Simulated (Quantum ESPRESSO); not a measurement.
# BaOsO3: parallel moments in the primitive cell

Wanted: the size of the moments of BaOsO3 in the parallel state.

Main program and level: Quantum ESPRESSO 7.5; PBE with U = 1.5 eV on Os d (ortho-atomic projectors); plane waves with GBRV 1.5 PBE potentials, no spin-orbit coupling.

## (1) The starting structure

It takes space group Pm-3m (No. 221, cubic). The conventional cell has a = 4.064 Å, b = 4.064 Å, c = 4.064 Å, α = 90.00°, β = 90.00°, γ = 90.00°. Nearest to Ba lie 12 O at 2.87 Å. Nearest to Os lie 6 O at 2.03 Å. O has 2 Os at 2.03 Å and 4 Ba at 2.87 Å nearest. Farther neighbours and most contacts between anions are not listed.

The cell comes from Materials Project 2023-11-01, a database of computed structures, and need not be the stable phase.

## (2) Run 1 (ferro +)

The signs are those of the starting moments on the seeded atoms, the atoms that are given a moment.

File pw.in:

```
&CONTROL
  calculation = 'scf'
  prefix = 'pwscf'
  outdir = './tmp'
  pseudo_dir = './pseudo'
  disk_io = 'nowf'
/
&SYSTEM
  ibrav = 0
  nat = 5
  ntyp = 3
  ecutwfc = 40
  ecutrho = 280
  nbnd = 32
  occupations = 'smearing'
  smearing = 'fd'
  degauss = 0.00734986
  nspin = 2
  starting_magnetization(1) = 0
  starting_magnetization(2) = 0.125
  starting_magnetization(3) = 0
/
&ELECTRONS
  conv_thr = 1d-08
  electron_maxstep = 150
  mixing_beta = 0.3
/
ATOMIC_SPECIES
Ba    137.3270 ba_pbe_v1.uspp.F.UPF
Os    190.2300 os_pbe_v1.2.uspp.F.UPF
O      15.9990 o_pbe_v1.2.uspp.F.UPF
CELL_PARAMETERS angstrom
   4.0642300000    0.0000000000    0.0000000000
   0.0000000000    4.0642300000    0.0000000000
   0.0000000000    0.0000000000    4.0642300000
ATOMIC_POSITIONS crystal
Ba      0.0000000000    0.0000000000    0.0000000000
Os      0.5000000000    0.5000000000    0.5000000000
O       0.0000000000    0.5000000000    0.5000000000
O       0.5000000000    0.0000000000    0.5000000000
O       0.5000000000    0.5000000000    0.0000000000
K_POINTS automatic
6 6 6 0 0 0
HUBBARD {ortho-atomic}
U Os-5d 1.5000
```

Run with:

```sh
$ OMP_NUM_THREADS=1 mpirun -n 2 pw.x -nk 2 -in pw.in > pw.out
```

Output:

```text
Program PWSCF v.7.5 starts

     Message from routine setup:
     using ibrav=0 with symmetry is DISCOURAGED, use correct ibrav instead

     K-points division:     npool     =       2
     Subspace diagonalization in iterative solution of the eigenvalue problem:

     G-vector sticks info
     --------------------
     sticks:   dense  smooth     PW     G-vecs:    dense   smooth      PW
     Sum        1313     749    233                35825    15515    2601

     Using Slab Decomposition

     bravais-lattice index     =            0
     lattice parameter (alat)  =       7.6803  a.u.
     unit-cell volume          =     453.0347 (a.u.)^3
     number of atoms/cell      =            5
     number of atomic types    =            3
     number of electrons       =        44.00
     number of Kohn-Sham states=           32
     kinetic-energy cutoff     =      40.0000  Ry
     charge density cutoff     =     280.0000  Ry
     scf convergence threshold =      1.0E-08
     mixing beta               =       0.3000
     number of iterations used =            8  plain     mixing
     Exchange-correlation= SLA  PW   PBE  PBE
                           (   1   4   3   4   0   0   0)
     Hubbard projectors: ortho-atomic
     Hubbard parameters of DFT+U (Dudarev formulation) in eV:
     U(Os-5d) =  1.5000

     Internal variables: lda_plus_u =T, lda_plus_u_kind = 0

     Internal variables: orbital_resolved =F, hub_pot_fix =F, apply_U = F

     celldm(1)=   7.680282  celldm(2)=   0.000000  celldm(3)=   0.000000
     celldm(4)=   0.000000  celldm(5)=   0.000000  celldm(6)=   0.000000

     crystal axes: (cart. coord. in units of alat)
               a(1) = (   1.000000   0.000000   0.000000 )
               a(2) = (   0.000000   1.000000   0.000000 )
               a(3) = (   0.000000   0.000000   1.000000 )

     reciprocal axes: (cart. coord. in units 2 pi/alat)
               b(1) = (  1.000000  0.000000  0.000000 )
               b(2) = (  0.000000  1.000000  0.000000 )
               b(3) = (  0.000000  0.000000  1.000000 )

     PseudoPot. # 1 for Ba read from file:
     ba_pbe_v1.uspp.F.UPF
     Pseudo is Ultrasoft + core correction, Zval = 10.0
     Generated by new atomic code, or converted to UPF format
     Using radial grid of  907 points,  7 beta functions with:
                l(1) =   0
                l(2) =   0
                l(3) =   1
                l(4) =   1
                l(5) =   2
                l(6) =   2
                l(7) =   3
     Q(r) pseudized with  6 coefficients,  rinner =    1.700   1.700   1.700
                                                       1.700   1.700   1.700
                                                       1.700

     PseudoPot. # 2 for Os read from file:
     os_pbe_v1.2.uspp.F.UPF
     Pseudo is Ultrasoft + core correction, Zval = 16.0
     Generated by new atomic code, or converted to UPF format
     Using radial grid of  983 points,  8 beta functions with:
                l(1) =   0
                l(2) =   0
                l(3) =   1
                l(4) =   1
                l(5) =   2
                l(6) =   2
                l(7) =   3
                l(8) =   3
     Q(r) pseudized with  8 coefficients,  rinner =    1.150   1.150   1.150
                                                       1.150   1.150   1.150
                                                       1.150

     PseudoPot. # 3 for O  read from file:
     o_pbe_v1.2.uspp.F.UPF
     Pseudo is Ultrasoft + core correction, Zval =  6.0
     Generated by new atomic code, or converted to UPF format
     Using radial grid of  737 points,  5 beta functions with:
                l(1) =   0
                l(2) =   0
                l(3) =   1
                l(4) =   1
                l(5) =   2
     Q(r) pseudized with  8 coefficients,  rinner =    0.900   0.900   0.900
                                                       0.900   0.900

     atomic species   valence    mass     pseudopotential
     Ba               10.00   137.32700     Ba( 1.00)
     Os               16.00   190.23000     Os( 1.00)
     O                 6.00    15.99900     O ( 1.00)

     Starting magnetic structure
     atomic species   magnetization
     Ba              0.000
     Os              0.125
     O               0.000

     48 Sym. Ops., with inversion, found

   Cartesian axes

     site n.     atom                  positions (alat units)
         1        Ba     tau(   1) = (   0.0000000   0.0000000   0.0000000  )
         2        Os     tau(   2) = (   0.5000000   0.5000000   0.5000000  )
         3        O      tau(   3) = (   0.0000000   0.5000000   0.5000000  )
         4        O      tau(   4) = (   0.5000000   0.0000000   0.5000000  )
         5        O      tau(   5) = (   0.5000000   0.5000000   0.0000000  )

     number of k points=    20  Fermi-Dirac smearing, width (Ry)=  0.0073
                       cart. coord. in units 2pi/alat
        k(    1) = (   0.0000000   0.0000000   0.0000000), wk =   0.0046296
        k(    2) = (   0.0000000   0.0000000   0.1666667), wk =   0.0277778
        k(    3) = (   0.0000000   0.0000000   0.3333333), wk =   0.0277778
        k(    4) = (   0.0000000   0.0000000  -0.5000000), wk =   0.0138889
        k(    5) = (   0.0000000   0.1666667   0.1666667), wk =   0.0555556
        [... 15 further k-points ...]

     Dense  grid:    35825 G-vectors     FFT dimensions: (  45,  45,  45)

     Smooth grid:    15515 G-vectors     FFT dimensions: (  32,  32,  32)

     Check: negative core charge=   -0.000002
     Generating pointlists ...
     new r_m :   0.2917 (alat units)  2.2402 (a.u.) for type    1
     new r_m :   0.2063 (alat units)  1.5841 (a.u.) for type    2
     new r_m :   0.2063 (alat units)  1.5841 (a.u.) for type    3

     Initial potential from superposition of free atoms

     starting charge      43.4850, renormalised to      44.0000

     negative rho (up, down):  1.201E-01 1.039E-01

     STARTING HUBBARD OCCUPATIONS:

     =================== HUBBARD OCCUPATIONS ===================
     ------------------------ ATOM    2 ------------------------
     Tr[ns(  2)] (up, down, total) =   5.00000  0.50000  5.50000
     Atomic magnetic moment for atom   2 =   4.50000
     [... lines left out ...]
     Number of occupied Hubbard levels =    5.5000

     Atomic wfc used for Hubbard projectors are orthogonalized

     Starting wfcs are   38 randomized atomic wfcs

     Self-consistent Calculation

     iteration #  1     ecut=    40.00 Ry     beta= 0.30
     Davidson diagonalization with overlap
     ethr =  1.00E-02,  avg # of iterations =  3.6

     =================== HUBBARD OCCUPATIONS ===================
     ------------------------ ATOM    2 ------------------------
     Tr[ns(  2)] (up, down, total) =   3.61760  1.59686  5.21446
     Atomic magnetic moment for atom   2 =   2.02074
     [... lines left out ...]
     Number of occupied Hubbard levels =    5.2145

     negative rho (up, down):  1.130E-01 1.111E-01

     total energy              =    -365.57913791 Ry
     estimated scf accuracy    <       1.10749467 Ry

     total magnetization       =     2.25 Bohr mag/cell
     absolute magnetization    =     2.31 Bohr mag/cell

     iteration #  2     ecut=    40.00 Ry     beta= 0.30
     Davidson diagonalization with overlap
     ethr =  2.52E-03,  avg # of iterations =  2.0

     negative rho (up, down):  1.076E-01 1.132E-01

     total energy              =    -365.80999905 Ry
     estimated scf accuracy    <       0.05685826 Ry

     total magnetization       =     1.99 Bohr mag/cell
     absolute magnetization    =     2.03 Bohr mag/cell

     iteration #  3     ecut=    40.00 Ry     beta= 0.30
     Davidson diagonalization with overlap
     ethr =  1.29E-04,  avg # of iterations =  5.6

     negative rho (up, down):  9.444E-02 1.200E-01

     total energy              =    -365.82136980 Ry
     estimated scf accuracy    <       0.02178086 Ry

     total magnetization       =     1.97 Bohr mag/cell
     absolute magnetization    =     2.00 Bohr mag/cell

     [... further iterations left out ...]

     iteration # 10     ecut=    40.00 Ry     beta= 0.30
     Davidson diagonalization with overlap
     ethr =  3.96E-09,  avg # of iterations =  2.2

     negative rho (up, down):  9.453E-02 1.198E-01

     total energy              =    -365.82389527 Ry
     estimated scf accuracy    <       0.00000151 Ry

     total magnetization       =     1.86 Bohr mag/cell
     absolute magnetization    =     1.88 Bohr mag/cell

     iteration # 11     ecut=    40.00 Ry     beta= 0.30
     Davidson diagonalization with overlap
     ethr =  3.44E-09,  avg # of iterations =  2.0

     negative rho (up, down):  9.455E-02 1.198E-01

     total energy              =    -365.82389574 Ry
     estimated scf accuracy    <       0.00000009 Ry

     total magnetization       =     1.86 Bohr mag/cell
     absolute magnetization    =     1.88 Bohr mag/cell

     iteration # 12     ecut=    40.00 Ry     beta= 0.30
     Davidson diagonalization with overlap
     ethr =  2.10E-10,  avg # of iterations =  2.2

     negative rho (up, down):  9.454E-02 1.198E-01

     total energy              =    -365.82389582 Ry
     estimated scf accuracy    <       0.00000011 Ry

     total magnetization       =     1.86 Bohr mag/cell
     absolute magnetization    =     1.88 Bohr mag/cell

     iteration # 13     ecut=    40.00 Ry     beta= 0.30
     Davidson diagonalization with overlap
     ethr =  2.10E-10,  avg # of iterations =  2.0

     negative rho (up, down):  9.455E-02 1.198E-01

     Magnetic moment per site  (integrated on atomic sphere of radius R)
     atom   1 (R=0.292)  charge=  6.9596  magn=  0.0062
     atom   2 (R=0.206)  charge= 10.8393  magn=  0.8830
     atom   3 (R=0.206)  charge=  5.5742  magn=  0.1705
     atom   4 (R=0.206)  charge=  5.5742  magn=  0.1705
     atom   5 (R=0.206)  charge=  5.5742  magn=  0.1705

     End of self-consistent calculation

     =================== HUBBARD OCCUPATIONS ===================
     ------------------------ ATOM    2 ------------------------
     Tr[ns(  2)] (up, down, total) =   3.65105  2.39066  6.04170
     Atomic magnetic moment for atom   2 =   1.26039
     [... lines left out ...]
     Number of occupied Hubbard levels =    6.0417

     [... lines left out ...]
     the Fermi energy is    13.8759 ev

!    total energy              =    -365.82389588 Ry
     estimated scf accuracy    <          4.8E-09 Ry
     smearing contrib. (-TS)   =      -0.00529817 Ry
     internal energy E=F+TS    =    -365.81859771 Ry

     The total energy is F=E-TS. E is the sum of the following terms:
     one-electron contribution =     -98.75737002 Ry
     hartree contribution      =      75.75982845 Ry
     xc contribution           =     -87.20783022 Ry
     ewald contribution        =    -255.70871631 Ry
     Hubbard energy            =       0.09549038 Ry

     total magnetization       =     1.86 Bohr mag/cell
     absolute magnetization    =     1.88 Bohr mag/cell

     convergence has been achieved in  13 iterations

=------------------------------------------------------------------------------=
   JOB DONE.
=------------------------------------------------------------------------------=
```

It took 30 s on 2 MPI ranks of Arm Neoverse V2, shared host; peak memory 0.55 GiB; 61 s of CPU time.

Spin moment in the atom's sphere by atom:

| atom | spin moment in the atom's sphere (μB) |
| --- | --- |
| Ba1 | 0.006 |
| Os2 | 0.883 |
| O3 | 0.171 |
| O4 | 0.171 |
| O5 | 0.171 |

Numbers from this step:

```
smearing term TS       : 0.07209 eV
magnetization          : 1.858 μB
absolute magnetization : 1.88 μB
final state            : ferromagnetic
```

## (3) Run 2, typed as no spin polarisation

Changes to pw.in since step 2:

```diff
@@ -13,3 +13,3 @@
   ecutrho = 280
-  nbnd = 32
+  nbnd = 31
   occupations = 'smearing'
@@ -17,6 +17,2 @@
   degauss = 0.00734986
-  nspin = 2
-  starting_magnetization(1) = 0
-  starting_magnetization(2) = 0.125
-  starting_magnetization(3) = 0
 /
```

Output:

```text
[banner, memory and clock lines left out]
Program PWSCF v.7.5 starts

     Message from routine setup:
     using ibrav=0 with symmetry is DISCOURAGED, use correct ibrav instead

     bravais-lattice index     =            0
     lattice parameter (alat)  =       7.6803  a.u.
     unit-cell volume          =     453.0347 (a.u.)^3
     number of atoms/cell      =            5
     number of atomic types    =            3
     number of electrons       =        44.00
     number of Kohn-Sham states=           31
     kinetic-energy cutoff     =      40.0000  Ry
     charge density cutoff     =     280.0000  Ry
     scf convergence threshold =      1.0E-08
     mixing beta               =       0.3000
     number of iterations used =            8  plain     mixing
     Exchange-correlation= SLA  PW   PBE  PBE
                           (   1   4   3   4   0   0   0)
     Hubbard projectors: ortho-atomic
     Hubbard parameters of DFT+U (Dudarev formulation) in eV:
     U(Os-5d) =  1.5000

     Internal variables: lda_plus_u =T, lda_plus_u_kind = 0

     Internal variables: orbital_resolved =F, hub_pot_fix =F, apply_U = F

     celldm(1)=   7.680282  celldm(2)=   0.000000  celldm(3)=   0.000000
     celldm(4)=   0.000000  celldm(5)=   0.000000  celldm(6)=   0.000000

     crystal axes: (cart. coord. in units of alat)
               a(1) = (   1.000000   0.000000   0.000000 )
               a(2) = (   0.000000   1.000000   0.000000 )
               a(3) = (   0.000000   0.000000   1.000000 )

     reciprocal axes: (cart. coord. in units 2 pi/alat)
               b(1) = (  1.000000  0.000000  0.000000 )
               b(2) = (  0.000000  1.000000  0.000000 )
               b(3) = (  0.000000  0.000000  1.000000 )

     PseudoPot. # 1 for Ba read from file:
     ba_pbe_v1.uspp.F.UPF
     Pseudo is Ultrasoft + core correction, Zval = 10.0

     PseudoPot. # 2 for Os read from file:
     os_pbe_v1.2.uspp.F.UPF
     Pseudo is Ultrasoft + core correction, Zval = 16.0

     PseudoPot. # 3 for O  read from file:
     o_pbe_v1.2.uspp.F.UPF
     Pseudo is Ultrasoft + core correction, Zval =  6.0

     atomic species   valence    mass     pseudopotential
     Ba               10.00   137.32700     Ba( 1.00)
     Os               16.00   190.23000     Os( 1.00)
     O                 6.00    15.99900     O ( 1.00)

     48 Sym. Ops., with inversion, found

   Cartesian axes

     site n.     atom                  positions (alat units)
         1        Ba     tau(   1) = (   0.0000000   0.0000000   0.0000000  )
         2        Os     tau(   2) = (   0.5000000   0.5000000   0.5000000  )
         3        O      tau(   3) = (   0.0000000   0.5000000   0.5000000  )
         4        O      tau(   4) = (   0.5000000   0.0000000   0.5000000  )
         5        O      tau(   5) = (   0.5000000   0.5000000   0.0000000  )

     number of k points=    20  Fermi-Dirac smearing, width (Ry)=  0.0073
                       cart. coord. in units 2pi/alat
        k(    1) = (   0.0000000   0.0000000   0.0000000), wk =   0.0092593
        k(    2) = (   0.0000000   0.0000000   0.1666667), wk =   0.0555556
        k(    3) = (   0.0000000   0.0000000   0.3333333), wk =   0.0555556
        k(    4) = (   0.0000000   0.0000000  -0.5000000), wk =   0.0277778
        k(    5) = (   0.0000000   0.1666667   0.1666667), wk =   0.1111111
        [... 15 further k-points ...]

     Dense  grid:    35825 G-vectors     FFT dimensions: (  45,  45,  45)

     Smooth grid:    15515 G-vectors     FFT dimensions: (  32,  32,  32)

     Check: negative core charge=   -0.000002

     Initial potential from superposition of free atoms

     starting charge      43.4850, renormalised to      44.0000

     negative rho (up, down):  2.240E-01 0.000E+00

     STARTING HUBBARD OCCUPATIONS:

     =================== HUBBARD OCCUPATIONS ===================
     ------------------------ ATOM    2 ------------------------
     Tr[ns(  2)] =   5.50000
     [... lines left out ...]
     Number of occupied Hubbard levels =    5.5000

     Atomic wfc used for Hubbard projectors are orthogonalized

     Starting wfcs are   38 randomized atomic wfcs

     Self-consistent Calculation

     iteration #  1     ecut=    40.00 Ry     beta= 0.30
     Davidson diagonalization with overlap
     ethr =  1.00E-02,  avg # of iterations =  2.7

     =================== HUBBARD OCCUPATIONS ===================
     ------------------------ ATOM    2 ------------------------
     Tr[ns(  2)] =   5.28501
     [... lines left out ...]
     Number of occupied Hubbard levels =    5.2850

     negative rho (up, down):  2.244E-01 0.000E+00

     total energy              =    -365.59252209 Ry
     estimated scf accuracy    <       1.06588634 Ry

     iteration #  2     ecut=    40.00 Ry     beta= 0.30
     Davidson diagonalization with overlap
     ethr =  2.42E-03,  avg # of iterations =  2.0

     negative rho (up, down):  2.208E-01 0.000E+00

     total energy              =    -365.81228108 Ry
     estimated scf accuracy    <       0.05350490 Ry

     [... further iterations left out ...]

     iteration #  9     ecut=    40.00 Ry     beta= 0.30
     Davidson diagonalization with overlap
     ethr =  1.07E-09,  avg # of iterations =  2.0

     negative rho (up, down):  2.142E-01 0.000E+00

     total energy              =    -365.81922720 Ry
     estimated scf accuracy    <       0.00000005 Ry

     iteration # 10     ecut=    40.00 Ry     beta= 0.30
     Davidson diagonalization with overlap
     ethr =  1.07E-10,  avg # of iterations =  2.0

     negative rho (up, down):  2.142E-01 0.000E+00

     End of self-consistent calculation

     =================== HUBBARD OCCUPATIONS ===================
     ------------------------ ATOM    2 ------------------------
     Tr[ns(  2)] =   6.09586
     [... lines left out ...]
     Number of occupied Hubbard levels =    6.0959
     [... lines left out ...]
     the Fermi energy is    13.7747 ev

!    total energy              =    -365.81922738 Ry
     estimated scf accuracy    <          2.7E-09 Ry
     smearing contrib. (-TS)   =      -0.00846996 Ry
     internal energy E=F+TS    =    -365.81075742 Ry

     The total energy is F=E-TS. E is the sum of the following terms:
     one-electron contribution =     -98.84615717 Ry
     hartree contribution      =      75.79815206 Ry
     xc contribution           =     -87.16079018 Ry
     ewald contribution        =    -255.70871631 Ry
     Hubbard energy            =       0.10675417 Ry

     convergence has been achieved in  10 iterations
```

Run time: 14 s. Hardware: 2 MPI ranks; peak memory 0.52 GiB.

Read from the output:

```yaml
smearing_term_ts: 0.1152 eV
final_state: non-magnetic (no spin polarisation)
```

## (4) Energies of the orders

An order is kept where moments of 0.15 μB or more survive with the typed signs; meshes match where a doubled cell samples the same k points as the first cell.

Orders:

| start | final state | typed order kept | energy over the lowest (meV a seeded atom) | largest site moment (μB) | net moment (μB a cell of the first run) | mesh matched | CPU time (s) |
| --- | --- | --- | --- | --- | --- | --- | --- |
| ferro + | ferromagnetic | yes | 0 | 0.883 | 1.858 | yes | 60.55 |
| no spin polarisation | non-magnetic | - | 63.52 | 0 | 0 | yes | 27.89 |

[end of part 1 of 2]

[Logs and program files are shortened in this print: banners, set-up blocks, solver, clock and traceback lines can be left out without a mark of their own.]

[Logs are printed without paths, hosts, clocks, repeated set-up lines and the standing remarks that a program may print on its own settings, such as how far it seeks lower states.]

[Hosts, paths, dates, database ids (printed as entryN), source tags and the programs' standing remarks are cut or masked in the printed files.]

[Where a cell is said to come from a database of computed structures, the database is the Materials Project.]
